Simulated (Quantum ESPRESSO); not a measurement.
# Angle-resolved view of monolayer ZrF4, part 4 of 6

Aim: the bands that angle-resolved photoemission would see on monolayer ZrF4, and the vacuum level.

Quantum ESPRESSO 7.5; DFT, PBEsol, plane waves, ultrasoft GBRV pseudopotentials, scalar-relativistic.

So far, gap on the k-mesh (eV): step 2 (the crystal that the slab is cut from) 4.43.

### 6. Projected DOS and spectra

projwfc.x splits the states by atom and shell, which the spectra need, since each shell has its own cross section.

Input file projwfc.in:

```
&projwfc
  prefix = 'pes'
  outdir = './tmp'
  filpdos = 'pes'
  ngauss = 0
  degauss = 0.00882
  DeltaE = 0.05
  Emin = -35.83
  Emax = 6.17
/
```

Command:

```console
> OMP_NUM_THREADS=1 mpirun -n 4 projwfc.x -in projwfc.in > projwfc.out
```

What it wrote:

```text
[banner, memory and clock lines left out]
Program PROJWFC v.7.5 starts

          URL

     ./tmp/pes.save/

     IMPORTANT: XC functional enforced from input :
     Exchange-correlation= PBESOL
                           (   1   4  10   8   0   0   0)
     Any further DFT definition will be discarded
     Please, verify this is what you really want

     negative rho (up, down):  6.947E-02 0.000E+00

     Gaussian broadening (read from input): ngauss,degauss=   0    0.008820

     Calling projwave ....
     one sub-group per band group will be used

     linear algebra parallelized on   4 procs

  Problem Sizes
  natomwfc =           29
  nx       =           15
  nbnd     =           29
  nkstot   =           10
  npwx     =         2391
  nkb      =           50

     Atomic states used for projection
     (read from pseudopotential files):

     state #   1: atom   1 (F  ), wfc  1 (l=0 m= 1)
     state #   2: atom   1 (F  ), wfc  2 (l=1 m= 1)
     state #   3: atom   1 (F  ), wfc  2 (l=1 m= 2)
     state #   4: atom   1 (F  ), wfc  2 (l=1 m= 3)
     state #   5: atom   2 (Zr ), wfc  1 (l=0 m= 1)
     state #   6: atom   2 (Zr ), wfc  2 (l=1 m= 1)
     state #   7: atom   2 (Zr ), wfc  2 (l=1 m= 2)
     state #   8: atom   2 (Zr ), wfc  2 (l=1 m= 3)
     state #   9: atom   2 (Zr ), wfc  3 (l=2 m= 1)
     state #  10: atom   2 (Zr ), wfc  3 (l=2 m= 2)
     state #  11: atom   2 (Zr ), wfc  3 (l=2 m= 3)
     state #  12: atom   2 (Zr ), wfc  3 (l=2 m= 4)
     state #  13: atom   2 (Zr ), wfc  3 (l=2 m= 5)
     state #  14: atom   2 (Zr ), wfc  4 (l=0 m= 1)
     state #  15: atom   2 (Zr ), wfc  5 (l=1 m= 1)
     state #  16: atom   2 (Zr ), wfc  5 (l=1 m= 2)
     state #  17: atom   2 (Zr ), wfc  5 (l=1 m= 3)
     state #  18: atom   3 (F  ), wfc  1 (l=0 m= 1)
     state #  19: atom   3 (F  ), wfc  2 (l=1 m= 1)
     state #  20: atom   3 (F  ), wfc  2 (l=1 m= 2)
     state #  21: atom   3 (F  ), wfc  2 (l=1 m= 3)
     state #  22: atom   4 (F  ), wfc  1 (l=0 m= 1)
     state #  23: atom   4 (F  ), wfc  2 (l=1 m= 1)
     state #  24: atom   4 (F  ), wfc  2 (l=1 m= 2)
     state #  25: atom   4 (F  ), wfc  2 (l=1 m= 3)
     state #  26: atom   5 (F  ), wfc  1 (l=0 m= 1)
     state #  27: atom   5 (F  ), wfc  2 (l=1 m= 1)
     state #  28: atom   5 (F  ), wfc  2 (l=1 m= 2)
     state #  29: atom   5 (F  ), wfc  2 (l=1 m= 3)

 k =   0.0000000000  0.0000000000  0.0000000000
==== e(   1) =   -54.31187 eV ====
     psi = 0.982*[#   5]+0.004*[#   2]+0.004*[#  27]+0.002*[#  14]+0.002*[#  18]
          +0.002*[#  22]+0.001*[#   1]+0.001*[#  26]
    |psi|^2 = 1.000
==== e(   2) =   -33.06221 eV ====
     psi = 0.833*[#   6]+0.062*[#   1]+0.062*[#  26]+0.016*[#   2]+0.016*[#  27]
          +0.009*[#  15]+0.001*[#  19]+0.001*[#  23]
    |psi|^2 = 1.000
==== e(   3) =   -32.54123 eV ====
     psi = 0.473*[#   7]+0.473*[#   8]+0.019*[#  21]+0.019*[#  24]+0.006*[#  16]
          +0.006*[#  17]
    |psi|^2 = 1.000
==== e(   4) =   -32.54123 eV ====
     psi = 0.473*[#   7]+0.473*[#   8]+0.019*[#  21]+0.019*[#  24]+0.006*[#  16]
          +0.006*[#  17]
    |psi|^2 = 1.000
==== e(   5) =   -29.21254 eV ====
     psi = 0.420*[#  18]+0.420*[#  22]+0.102*[#  14]+0.051*[#   9]+0.006*[#   5]

    |psi|^2 = 0.999
==== e(   6) =   -29.17539 eV ====
     psi = 0.434*[#  18]+0.434*[#  22]+0.132*[#  12]
    |psi|^2 = 0.999
==== e(   7) =   -26.95999 eV ====
     psi = 0.428*[#   1]+0.428*[#  26]+0.085*[#   9]+0.050*[#  14]+0.003*[#   5]
          +0.003*[#   2]+0.003*[#  27]
    |psi|^2 = 0.999
==== e(   8) =   -25.56465 eV ====
     psi = 0.399*[#   1]+0.399*[#  26]+0.134*[#   6]+0.066*[#  15]
    |psi|^2 = 0.999
==== e(   9) =   -10.71674 eV ====
     psi = 0.387*[#  21]+0.387*[#  24]+0.075*[#  20]+0.075*[#  25]+0.019*[#  16]
          +0.019*[#  17]+0.016*[#   7]+0.016*[#   8]+0.001*[#   3]+0.001*[#   4]
          +0.001*[#  28]+0.001*[#  29]
    |psi|^2 = 0.997
==== e(  10) =   -10.71674 eV ====
     psi = 0.387*[#  21]+0.387*[#  24]+0.075*[#  20]+0.075*[#  25]+0.019*[#  16]
          +0.019*[#  17]+0.016*[#   7]+0.016*[#   8]+0.001*[#   3]+0.001*[#   4]
          +0.001*[#  28]+0.001*[#  29]
    |psi|^2 = 0.997
==== e(  11) =   -10.27172 eV ====
     psi = 0.471*[#  19]+0.471*[#  23]+0.044*[#  15]+0.004*[#   6]+0.002*[#   1]
          +0.002*[#  26]+0.001*[#   2]+0.001*[#  27]
    |psi|^2 = 0.996
==== e(  12) =   -10.11102 eV ====
     psi = 0.414*[#  20]+0.414*[#  25]+0.081*[#  21]+0.081*[#  24]+0.001*[#  16]
          +0.001*[#  17]
    |psi|^2 = 0.995
==== e(  13) =   -10.11102 eV ====
     psi = 0.414*[#  20]+0.414*[#  25]+0.081*[#  21]+0.081*[#  24]+0.001*[#  16]
          +0.001*[#  17]
    |psi|^2 = 0.995
==== e(  14) =    -9.95581 eV ====
     psi = 0.498*[#  19]+0.498*[#  23]
    |psi|^2 = 0.996
==== e(  15) =    -9.62568 eV ====
     psi = 0.415*[#   2]+0.415*[#  27]+0.105*[#   9]+0.020*[#   1]+0.020*[#  26]
          +0.005*[#   5]+0.005*[#  14]
    |psi|^2 = 0.987
==== e(  16) =    -8.63751 eV ====
     psi = 0.205*[#   3]+0.205*[#   4]+0.205*[#  28]+0.205*[#  29]+0.089*[#  10]
          +0.089*[#  11]
    |psi|^2 = 0.999
[...]
psi = 0.205*[#   3]+0.205*[#   4]+0.205*[#  28]+0.205*[#  29]+0.089*[#  10]
          +0.089*[#  11]
[...]
psi = 0.243*[#   3]+0.243*[#   4]+0.243*[#  28]+0.243*[#  29]+0.006*[#  16]
          +0.006*[#  17]+0.003*[#  21]+0.003*[#  24]+0.002*[#  20]+0.002*[#  25]

[...]
psi = 0.243*[#   3]+0.243*[#   4]+0.243*[#  28]+0.243*[#  29]+0.006*[#  16]
          +0.006*[#  17]+0.003*[#  21]+0.003*[#  24]+0.002*[#  20]+0.002*[#  25]

[...]
+0.001*[#  23]+0.001*[#   1]+0.001*[#  26]
[...]
psi = 0.998*[#  13]
[...]
+0.044*[#  29]
[...]
+0.044*[#  29]
[...]
psi = 0.816*[#  12]+0.063*[#  18]+0.063*[#  22]
[...]
+0.006*[#  26]+0.001*[#   2]+0.001*[#  27]
[...]
+0.023*[#  26]+0.005*[#  18]+0.005*[#  22]+0.002*[#   5]
[...]
+0.007*[#  26]
[...]
k =   0.0000000000  0.1666666667  0.0000000000
[...]
+0.001*[#   1]+0.001*[#  18]+0.001*[#  21]+0.001*[#  22]+0.001*[#  26]
          +0.001*[#  24]
[...]
+0.008*[#  15]+0.001*[#  19]+0.001*[#  23]
[...]
+0.013*[#  24]+0.006*[#  14]+0.004*[#  12]+0.002*[#   9]
[...]
+0.006*[#  17]
[...]
+0.003*[#   5]+0.002*[#  16]+0.002*[#  17]
[...]
+0.002*[#  12]+0.002*[#   1]+0.002*[#  26]
[...]
psi = 0.398*[#   1]+0.398*[#  26]+0.130*[#   6]+0.072*[#  15]
[...]
psi = 0.438*[#  20]+0.438*[#  25]+0.122*[#  13]
[...]
psi = 0.486*[#  19]+0.486*[#  23]+0.020*[#  15]+0.002*[#   6]
[...]
psi = 0.870*[#  13]+0.061*[#  20]+0.061*[#  25]
[...]
psi = 0.021*[#  10]+0.021*[#  11]
[...]
k =   0.1666666667  0.1666666667  0.0000000000
[...]
+0.009*[#  16]+0.009*[#  17]+0.001*[#  21]+0.001*[#  24]
[...]
+0.003*[#   2]+0.003*[#  27]+0.002*[#  16]+0.002*[#  17]
[...]
psi = 0.400*[#   1]+0.400*[#  26]+0.133*[#   6]+0.065*[#  15]
[...]
+0.012*[#  21]+0.012*[#  24]+0.009*[#  14]+0.006*[#   5]
[...]
+0.041*[#  29]+0.010*[#  15]+0.009*[#  19]+0.009*[#  23]
[...]
k =   0.1666666667  0.3333333333  0.0000000000
[...]
+0.014*[#  24]+0.005*[#  14]+0.005*[#  12]+0.001*[#   9]
[...]
psi = 0.401*[#   1]+0.401*[#  26]+0.131*[#   6]+0.066*[#  15]
[...]
k =   0.1666666667 -0.5000000000  0.0000000000
[...]
+0.001*[#  21]+0.001*[#  24]
[...]
psi = 0.400*[#   1]+0.400*[#  26]+0.129*[#   6]+0.069*[#  15]
[...]
psi = 0.843*[#  13]+0.070*[#  20]+0.070*[#  25]
[...]
psi = 0.018*[#  10]+0.018*[#  11]
[...]
k =   0.3333333333  0.3333333333  0.0000000000
[...]
psi = 0.404*[#   1]+0.404*[#  26]+0.129*[#   6]+0.063*[#  15]
[...]
psi = 0.495*[#  20]+0.495*[#  25]+0.003*[#  16]+0.003*[#  17]
[...]
+0.001*[#  19]+0.001*[#  23]
[...]
+0.036*[#  29]+0.029*[#  19]+0.029*[#  23]+0.016*[#  15]
[...]
+0.004*[#  16]+0.004*[#  17]
[...]
+0.001*[#  18]+0.001*[#  22]
[...]
k =   0.3333333333 -0.5000000000  0.0000000000
[...]
+0.001*[#  21]+0.001*[#  24]
[...]
+0.035*[#  17]
[...]
+0.003*[#   2]+0.003*[#  27]+0.002*[#  16]+0.002*[#  17]
[...]
psi = 0.404*[#   1]+0.404*[#  26]+0.127*[#   6]+0.063*[#  15]
[...]
+0.005*[#   5]+0.004*[#   7]+0.004*[#   8]+0.003*[#   2]+0.003*[#  27]
          +0.003*[#  16]+0.003*[#  17]+0.002*[#  18]+0.002*[#  22]
[...]
+0.026*[#   4]+0.026*[#  28]+0.026*[#  29]+0.004*[#  15]
[...]
psi = 0.496*[#  20]+0.496*[#  25]+0.002*[#  16]+0.002*[#  17]
[...]
+0.012*[#  21]+0.012*[#  24]+0.010*[#  14]+0.008*[#   5]
[...]
+0.095*[#  23]+0.031*[#  10]+0.031*[#  11]+0.001*[#   2]+0.001*[#  27]

[...]
+0.018*[#  17]+0.001*[#  18]+0.001*[#  22]+0.001*[#  20]+0.001*[#  25]

[...]
+0.036*[#  29]+0.030*[#  19]+0.030*[#  23]+0.009*[#  15]
[...]
+0.020*[#  18]+0.020*[#  22]+0.013*[#  16]+0.013*[#  17]+0.003*[#   2]
          +0.003*[#  27]
[...]
+0.008*[#   4]+0.008*[#  28]+0.008*[#  29]+0.007*[#  20]+0.007*[#  25]
          +0.004*[#  13]
[...]
+0.050*[#   2]+0.050*[#  27]+0.014*[#   1]+0.014*[#  26]+0.012*[#  16]
[...]
psi = 0.009*[#  10]+0.009*[#  11]
[...]
+0.020*[#  26]+0.017*[#  12]+0.017*[#  18]+0.017*[#  22]+0.012*[#   2]
          +0.012*[#  27]+0.008*[#  21]+0.008*[#  24]+0.004*[#   3]+0.004*[#   4]
          +0.004*[#  28]+0.004*[#  29]
[...]
k =  -0.5000000000 -0.5000000000  0.0000000000
[...]
+0.007*[#  17]
[...]
+0.007*[#  17]
[...]
+0.037*[#  17]
[...]
+0.037*[#  17]
[...]
+0.003*[#   2]+0.003*[#  27]
[...]
psi = 0.406*[#   1]+0.406*[#  26]+0.126*[#   6]+0.061*[#  15]
[...]
psi = 0.369*[#  21]+0.369*[#  24]+0.260*[#  12]
[...]
+0.003*[#   2]+0.003*[#  27]
[...]
psi = 0.395*[#  20]+0.395*[#  25]+0.206*[#  13]
[...]
psi = 0.499*[#  20]+0.499*[#  25]
[...]
+0.012*[#  21]+0.012*[#  24]+0.010*[#  14]+0.009*[#   5]
[...]
+0.018*[#  17]+0.002*[#  18]+0.002*[#  22]
[...]
+0.018*[#  17]+0.002*[#  18]+0.002*[#  22]
[...]
psi = 0.186*[#   3]+0.186*[#   4]+0.186*[#  28]+0.186*[#  29]+0.104*[#  19]
          +0.104*[#  23]+0.023*[#  10]+0.023*[#  11]
[...]
psi = 0.186*[#   3]+0.186*[#   4]+0.186*[#  28]+0.186*[#  29]+0.104*[#  19]
          +0.104*[#  23]+0.023*[#  10]+0.023*[#  11]
[...]
psi = 0.481*[#   2]+0.481*[#  27]+0.028*[#   6]+0.002*[#   1]+0.002*[#  26]
          +0.001*[#  15]
[...]
psi = 0.749*[#  13]+0.103*[#  20]+0.103*[#  25]
[...]
==== e(  22) =    -0.48075 eV ====
     psi = 0.366*[#  10]+0.366*[#  11]+0.041*[#  19]+0.041*[#  23]+0.034*[#   3]
          +0.034*[#   4]+0.034*[#  28]+0.034*[#  29]
    |psi|^2 = 0.952
==== e(  23) =    -0.48075 eV ====
     psi = 0.366*[#  10]+0.366*[#  11]+0.041*[#  19]+0.041*[#  23]+0.034*[#   3]
          +0.034*[#   4]+0.034*[#  28]+0.034*[#  29]
    |psi|^2 = 0.952
==== e(  24) =     3.27626 eV ====
     psi = 0.733*[#  12]+0.130*[#  21]+0.130*[#  24]
    |psi|^2 = 0.993
==== e(  25) =     4.16106 eV ====
     psi = 0.668*[#   9]+0.065*[#   2]+0.065*[#  27]+0.048*[#  21]+0.048*[#  24]
          +0.029*[#  14]+0.023*[#   1]+0.023*[#  26]+0.001*[#   5]
    |psi|^2 = 0.970
==== e(  26) =     4.28001 eV ====

    |psi|^2 = 0.000
==== e(  27) =     4.41409 eV ====
     psi = 0.037*[#  13]
    |psi|^2 = 0.038
==== e(  28) =     4.81362 eV ====
     psi = 0.413*[#  16]+0.413*[#  17]+0.038*[#  18]+0.038*[#  22]+0.010*[#   3]
          +0.010*[#   4]+0.010*[#  28]+0.010*[#  29]
    |psi|^2 = 0.942
==== e(  29) =     4.81362 eV ====
     psi = 0.413*[#  16]+0.413*[#  17]+0.038*[#  18]+0.038*[#  22]+0.010*[#   3]
          +0.010*[#   4]+0.010*[#  28]+0.010*[#  29]
    |psi|^2 = 0.942

Lowdin Charges:

     Atom #   1: total charge =   7.2884, s =  1.8336,
     Atom #   1: total charge =   7.2884, p =  5.4547, pz=  1.8379, px=  1.8084, py=  1.8084,
     Atom #   1: total charge =   7.2884, d =  0.0000, dz2=  0.0000, dxz=  0.0000, dyz=  0.0000, dx2-y2=  0.0000, dxy=  0.0000,
     Atom #   2: total charge =  10.7808, s =  2.2365,
     Atom #   2: total charge =  10.7808, p =  6.5684, pz=  2.1735, px=  2.1974, py=  2.1974,
     Atom #   2: total charge =  10.7808, d =  1.9760, dz2=  0.5263, dxz=  0.4005, dyz=  0.4005, dx2-y2=  0.4159, dxy=  0.2328,
     Atom #   3: total charge =   7.2696, s =  1.7752,
     Atom #   3: total charge =   7.2696, p =  5.4944, pz=  1.8871, px=  1.8519, py=  1.7554,
     Atom #   3: total charge =   7.2696, d =  0.0000, dz2=  0.0000, dxz=  0.0000, dyz=  0.0000, dx2-y2=  0.0000, dxy=  0.0000,
     Atom #   4: total charge =   7.2696, s =  1.7752,
     Atom #   4: total charge =   7.2696, p =  5.4944, pz=  1.8871, px=  1.7554, py=  1.8519,
     Atom #   4: total charge =   7.2696, d =  0.0000, dz2=  0.0000, dxz=  0.0000, dyz=  0.0000, dx2-y2=  0.0000, dxy=  0.0000,
     Atom #   5: total charge =   7.2884, s =  1.8336,
     Atom #   5: total charge =   7.2884, p =  5.4547, pz=  1.8379, px=  1.8084, py=  1.8084,
     Atom #   5: total charge =   7.2884, d =  0.0000, dz2=  0.0000, dxz=  0.0000, dyz=  0.0000, dx2-y2=  0.0000, dxy=  0.0000,
     Spilling Parameter:   0.0026
```

Run time: 1 s. Hardware: 4 MPI ranks of Arm Neoverse V1, shared host.

This step gave:

```yaml
zero_of_energy: valence-band maximum
gap_from_the_dos_mesh: 4.565 eV
share_of_occupied_states_in_no_projected_shell: 0.0026 of the occupied states in the window
```

The DOS has structure finer than the step of the table below, so its rows give means over 1 eV, whole bins alone (the curve runs from -27.5 to 10.6 eV). Peaks (eV: height): total -25.5: 14.2, -3.1: 10.3, -2.0: 9.48, -0.5: 19.3; F 2p -3.1: 8.93, -2.0: 8.19, -0.5: 18.4, 0.0: 8.67; Zr 4d 5.7: 1.98, 6.4: 5.49, 6.9: 4.39, 8.5: 1.17; Zr 5p -18.0: 1.57, -0.4: 0.334, 9.3: 0.955, 9.9: 1.78; Zr 5s -19.4: 0.346, 7.3: 0.313, 7.9: 0.436, 9.3: 0.272.

The DOS by E, zero at the valence-band maximum; means over each step; values in states/eV/cell:

| E (eV) | total | F 2p | Zr 4d | Zr 5p | Zr 5s | F 2s | Zr 4p |
| --- | --- | --- | --- | --- | --- | --- | --- |
| -27 | 0 | 0 | 0 | 0 | 0 | 0 | 0 |
| -26 | 2.09 | 0.0318 | 0.00363 | 0.0237 | 0.00244 | 0.318 | 1.71 |
| -25 | 3.91 | 0.117 | 0.0110 | 0.0204 | 0.00912 | 0.351 | 3.40 |
| -24 | 0 | 0 | 0 | 0 | 0 | 0 | 0 |
| -23 | 0 | 0 | 0 | 0 | 0 | 0 | 0 |
| -22 | 0.552 | 7.4e-5 | 0.0505 | 0.00141 | 0.0284 | 0.472 | 4.3e-4 |
| -21 | 2.46 | 0.00713 | 0.121 | 0.0963 | 0.0550 | 1.91 | 0.266 |
| -20 | 1.15 | 0.00236 | 0.0214 | 0.0649 | 0.00986 | 0.860 | 0.186 |
| -19 | 1.84 | 0.00992 | 0.164 | 0.00621 | 0.0824 | 1.58 | 0 |
| -18 | 2.00 | 8.6e-4 | 1.3e-5 | 0.394 | 0 | 1.60 | 0 |
| -17 | 0 | 0 | 0 | 0 | 0 | 0 | 0 |
| -16 | 0 | 0 | 0 | 0 | 0 | 0 | 0 |
| -15 | 0 | 0 | 0 | 0 | 0 | 0 | 0 |
| -14 | 0 | 0 | 0 | 0 | 0 | 0 | 0 |
| -13 | 0 | 0 | 0 | 0 | 0 | 0 | 0 |
| -12 | 0 | 0 | 0 | 0 | 0 | 0 | 0 |
| -11 | 0 | 0 | 0 | 0 | 0 | 0 | 0 |
| -10 | 0 | 0 | 0 | 0 | 0 | 0 | 0 |
| -9 | 0 | 0 | 0 | 0 | 0 | 0 | 0 |
| -8 | 0 | 0 | 0 | 0 | 0 | 0 | 0 |
| -7 | 0 | 0 | 0 | 0 | 0 | 0 | 0 |
| -6 | 0.00885 | 0.00662 | 0.00211 | 7.8e-6 | 9.9e-5 | 0 | 0 |
| -5 | 1.94 | 1.53 | 0.300 | 0.0210 | 0.0699 | 0.00719 | 0 |
| -4 | 1.91 | 1.63 | 0.178 | 0.0642 | 0.0185 | 0.00779 | 0 |
| -3 | 6.39 | 5.71 | 0.541 | 0.115 | 0.00240 | 0.00660 | 0 |
| -2 | 3.76 | 3.40 | 0.196 | 0.0190 | 0.0315 | 0.0806 | 0 |
| -1 | 4.36 | 3.97 | 0.347 | 0.0332 | 1.5e-4 | 0.00257 | 0 |
| 0 | 5.64 | 5.44 | 0.0403 | 0.121 | 4.5e-4 | 0.00954 | 0 |
| 1 | 0 | 0 | 0 | 0 | 0 | 0 | 0 |
| 2 | 0 | 0 | 0 | 0 | 0 | 0 | 0 |
| 3 | 0 | 0 | 0 | 0 | 0 | 0 | 0 |
| 4 | 0.0145 | 0 | 0.0145 | 0 | 0 | 0 | 0 |
| 5 | 0.697 | 0.0418 | 0.648 | 0.00349 | 6.9e-5 | 7.4e-5 | 0 |
| 6 | 2.82 | 0.456 | 2.31 | 0.0103 | 2.8e-4 | 6.2e-4 | 0 |
| 7 | 2.79 | 0.515 | 2.03 | 0.0249 | 0.0755 | 0.0446 | 0 |
| 8 | 1.31 | 0.0736 | 0.655 | 0.144 | 0.235 | 0.155 | 0 |
| 9 | 1.08 | 0.0942 | 0.351 | 0.343 | 0.136 | 0.101 | 0 |
| 10 | 2.30 | 0.192 | 0.548 | 0.929 | 0.0411 | 0.130 | 0 |

Simulated valence spectra by photon energy, shown to 13 eV, since a deeper line would dwarf them at some energies; the 100 % can be that line's tail at the edge; this run's widths, added to any smearing of the DOS itself: Gaussian 0.3 eV, Lorentzian 0.1 eV. The intensity by binding energy, zero at the valence-band maximum; values in % of the maximum within 13 eV:

| binding energy (eV) | 21.2 eV | 60 eV | 1253.6 eV | 1486.7 eV | 8047.8 eV |
| --- | --- | --- | --- | --- | --- |
| -1.0 | 0.875 | 0.856 | 0.948 | 0.963 | 0.885 |
| -0.5 | 2.94 | 3.00 | 3.01 | 3.02 | 2.38 |
| 0.0 | 40.3 | 42.6 | 39.8 | 39.7 | 28.8 |
| 0.5 | 98.4 | 97.9 | 98.6 | 98.7 | 65.6 |
| 1.0 | 37.4 | 29.1 | 41.8 | 42.9 | 29.6 |
| 1.5 | 6.02 | 5.10 | 7.60 | 7.93 | 9.24 |
| 2.0 | 46.7 | 40.7 | 64.8 | 68.3 | 97.5 |
| 2.5 | 46.3 | 43.0 | 47.8 | 48.0 | 34.4 |
| 3.0 | 62.9 | 49.1 | 69.6 | 71.2 | 52.1 |
| 3.5 | 39.8 | 30.4 | 45.8 | 47.2 | 43.0 |
| 4.0 | 13.2 | 9.44 | 15.6 | 16.1 | 14.6 |
| 4.5 | 13.9 | 9.94 | 17.3 | 18.1 | 27.2 |
| 5.0 | 15.7 | 10.2 | 19.6 | 20.6 | 26.6 |
| 5.5 | 6.09 | 3.68 | 7.64 | 8.04 | 9.56 |
| 6.0 | 0.599 | 0.424 | 0.809 | 0.859 | 1.25 |
| 6.5 | 0.316 | 0.238 | 0.469 | 0.504 | 0.851 |
| 7.0 | 0.214 | 0.167 | 0.353 | 0.384 | 0.736 |
| 7.5 | 0.159 | 0.127 | 0.295 | 0.325 | 0.696 |
| 8.0 | 0.124 | 0.102 | 0.264 | 0.294 | 0.689 |
| 8.5 | 0.101 | 0.0841 | 0.246 | 0.278 | 0.702 |
| 9.0 | 0.0839 | 0.0713 | 0.237 | 0.271 | 0.729 |
| 9.5 | 0.0711 | 0.0616 | 0.235 | 0.271 | 0.768 |
| 10.0 | 0.0611 | 0.0542 | 0.239 | 0.277 | 0.819 |
| 10.5 | 0.0532 | 0.0484 | 0.247 | 0.288 | 0.882 |
| 11.0 | 0.0468 | 0.0439 | 0.260 | 0.305 | 0.959 |
| 11.5 | - | 0.0403 | 0.277 | 0.327 | 1.05 |
| 12.0 | - | 0.0376 | 0.301 | 0.356 | 1.17 |
| 12.5 | - | 0.0356 | 0.332 | 0.394 | 1.31 |

[end of part 4 of 6]

[Logs are printed without paths, hosts, clocks, repeated set-up lines and the standing remarks that a program may print on its own settings, such as how far it seeks lower states.]

[Hosts, paths, dates, database ids (printed as entryN), source tags and the programs' standing remarks are cut or masked in the printed files.]

[Maps of the electrostatic potential energy from the unnamed code leave out the sawtooth potential of an applied field or a dipole correction, so their vacuum need not be flat; work functions include it.]
